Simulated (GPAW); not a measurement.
## Energy-loss spectra of CdSe at finite momentum

Wanted: the plasmon energy of CdSe and how it moves with q.

Calculated with GPAW 26.7.0; DFT, LDA, plane-wave PAW (GPAW data sets), scalar-relativistic, RPA, finite momentum transfer.

## (1) The structure

Symmetry: F-43m, No. 216, cubic system. The conventional cell has a = 6.141 Å, b = 6.141 Å, c = 6.141 Å, α = 90.00°, β = 90.00°, γ = 90.00°. Nearest to Cd lie 4 Se at 2.66 Å. Nearest to Se lie 4 Cd at 2.66 Å. Farther neighbours and most contacts between anions are not listed.

Structure file:

```xyz
2
Lattice="0.0000 3.0703 3.0703 3.0703 0.0000 3.0703 3.0703 3.0703 0.0000" Properties=species:S:1:pos:R:3 pbc="T T T"
Cd    0.0000    0.0000    0.0000
Se    1.5351    1.5351    1.5351
```

## (2) Bands for the response

The response needs many more empty bands than the density does.

This step: DFT, LDA, plane-wave PAW (GPAW data sets), scalar-relativistic, bands at fixed density (GPAW 26.7.0).

The input, nscf.py:

```python
from ase.dft.bandgap import bandgap
from gpaw import GPAW, FermiDirac

calc = GPAW('gs.gpw').fixed_density(kpts={'size': (10, 10, 10), 'gamma': True}, nbands=58, convergence={'bands': 52},
                                    occupations=FermiDirac(0.001), txt='nscf.txt')
print('gap (eV)', bandgap(calc, output=None)[0])
print('direct gap (eV)', bandgap(calc, direct=True, output=None)[0])
print('top band over the Fermi level (eV)', min(calc.get_eigenvalues(kpt=k)[51] for k in range(len(calc.get_ibz_k_points()))) - calc.get_fermi_level())
calc.write('full.gpw', mode='all')
```

Launch:

```
$ OMP_NUM_THREADS=1 python nscf.py
```

Numbers of over 12 decimals in the logs are rounded to 6 here.

The log of the run:

```text
Diagonalizing LCAO Hamiltonian
Converting LCAO to pw mode
convergence criteria:
- Maximum integral of absolute [eigenst]ate change: 4e-08 eV^2 / valence electron
maximum number of iterations: 150

SCF iterations
|iter     |      energy | eigst |  dens |
|iter:   1||             | +3.91 |       |
|iter:   2||             | +2.62 |       |
|iter:   3||             | +1.53 |       |
[...]
|iter:  13||             | -7.00 |       |
|iter:  14||             | -7.38 |       |
|iter:  15||             | -7.73c|       |
SCF steps: 15
  __  _  _
 | _ |_)|_||  |
 |__||  | ||/\| - 26.7.0

Versions:
  Python: 3.12.14
  ASE:    3.29.0
  Numpy:  2.5.5
  Scipy:  1.18.1
  Libxc:  7.0.0

Input parameters:
  mode=PW(ecut=500.0),
  convergence={'bands': 52},
  gpts=array([24, 24, 24]),
  kpts=MonkhorstPack(size=(10, 10, 10), gamma=True),
  maxiter=150,
  nbands=58,
  occupations=Occupations(name='fermi-dirac', width=0.001, fixmagmom=False),
  parallel={},
  xc=XC(name='LDA')

--- standard output ---
gap (eV) 0.266928
direct gap (eV) 0.266928
top band over the Fermi level (eV) 38.514907
```

Wall time 95 s (1 thread of Arm Neoverse V2, shared host); peak memory 0.23 GiB.

This step gave:

```
gap on the k-mesh      : 0.2669 eV
direct gap on the mesh : 0.2669 eV
```

## (3) Loss at finite momentum

The inverse dielectric function at finite momentum is what electrons and inelastic X-rays measure.

This step: DFT, LDA, plane-wave PAW (GPAW data sets), scalar-relativistic, RPA, finite momentum transfer (GPAW 26.7.0).

The input, eels.py:

```python
import numpy as np
from gpaw.response.df import DielectricFunction

df = DielectricFunction('full.gpw', frequencies={'type': 'nonlinear', 'domega0': 0.03, 'omega2': 8},
                        ecut=50,
                        eta=0.15,
                        nbands=52,
                        txt='df.txt')
for i, q_c in enumerate([[0.1000000000, 0.0000000000, 0.0000000000], [0.2000000000, 0.0000000000, 0.0000000000], [0.3000000000, 0.0000000000, 0.0000000000], [0.4000000000, 0.0000000000, 0.0000000000]]):
    df.get_eels_spectrum(xc='RPA', q_c=np.array(q_c), filename=f'eels_{i}.csv')
```

Launch:

```
$ OMP_NUM_THREADS=1 python eels.py
```

The log of the run:

```text
Using integrator: PointIntegrator
NonLinearFrequencyDescriptor(from 0.000 to 57.067 eV, 482 points)
Nonperiodic BCs:  [False False False]
Using integrator: PointIntegrator
NonLinearFrequencyDescriptor(from 0.000 to 57.067 eV, 482 points)
Nonperiodic BCs:  [False False False]

Calculating chi0 body with:
    Ground state adapter containing:
    Number of spins: 1
    Number of kpoints: 1000
    Number of irreducible kpoints: 47
    Number of completely occupied states: 9
    Number of partially occupied states: 9

    Linear response parametrization:
    q_c: [0.1, 0.0, 0.0]
    Number of frequency points: 482
    Planewave cutoff: 50.0
    Number of bands: 52
    Number of planewaves: 58
    Broadening (eta): 0.15

Integrating chi0 body.

Symmetries of q_c:
    Direct symmetries (Uq -> q): 6
    Indirect symmetries (TUq -> q): 0
In total 6 allowed symmetries.

220 groups of equivalent kpoints. 78.0% reduction.

Integral kind: spectral function
```

Elapsed: 80 s, on 1 thread; peak memory 0.3 GiB.

This step gave:

- centre of weight of the strongest loss peak in the window: 14.59 eV

The loss function −Im 1/ε(q,E) has structure finer than the step of the table below, so its rows give means over 2 eV, whole bins alone (the curve runs from 0 to 36 eV). Peaks (eV: height): q = 0.18 Å⁻¹ 12.5: 1.29, 15.0: 1.39, 17.2: 1.12, 20.7: 0.818; q = 0.35 Å⁻¹ 12.4: 1.15, 15.0: 1.27, 20.7: 0.838; q = 0.53 Å⁻¹ 11.9: 1.03, 17.5: 1.13; q = 0.71 Å⁻¹ 11.9: 0.819, 16.3: 1.08, 17.7: 1.17.

The momentum lies along (-0.58, 0.58, 0.58); sum at mesh points, not converged in k. The loss function −Im 1/ε(q,E) by energy loss; means over each step:

```tsv
energy loss (eV)	q = 0.18 Å⁻¹	q = 0.35 Å⁻¹	q = 0.53 Å⁻¹	q = 0.71 Å⁻¹
2	0.0409	0.0240	0.00999	0.00577
4	0.105	0.0940	0.0696	0.0404
6	0.176	0.168	0.156	0.141
8	0.259	0.252	0.231	0.209
10	0.643	0.583	0.505	0.413
12	1.05	0.949	0.824	0.685
14	1.16	1.06	0.865	0.678
16	1.11	1.10	1.07	0.961
18	0.888	0.930	0.993	1.00
20	0.720	0.732	0.746	0.779
22	0.670	0.696	0.719	0.741
24	0.601	0.605	0.612	0.634
26	0.461	0.442	0.439	0.452
28	0.425	0.406	0.398	0.402
30	0.407	0.395	0.378	0.367
32	0.332	0.337	0.332	0.326
34	0.296	0.309	0.318	0.316
```

## (4) Results

```json
{
  "centre of weight of the strongest loss peak in the window (loss at finite momentum, q = 0.18 per Å)": "14.6 eV"
}
```

At q = 0.18 Å⁻¹ the loss function has distinct maxima near 12.5 eV, 15.0 eV, 17.1 eV and 20.7 eV. Loss at finite momentum: the centre of weight of the main loss peak, taken over the points above half height, moves from 14.6 eV at q = 0.18 Å⁻¹ to 17.7 eV at 0.71 Å⁻¹. Heights and fine structure depend on the k-mesh and the broadening typed. The window ends at 36 eV, and stronger loss can lie above it. Excitons are missing, and the LDA gap sets the onset of loss too low as a rule.

[Machine, clock and banner lines and Python warnings are left out of the logs.]

[Logs are printed without paths, hosts, clocks, repeated set-up lines and the standing remarks that a program may print on its own settings, such as how far it seeks lower states.]

[Hosts, paths, dates, database ids (printed as entryN), source tags and the programs' standing remarks are cut or masked in the printed files.]
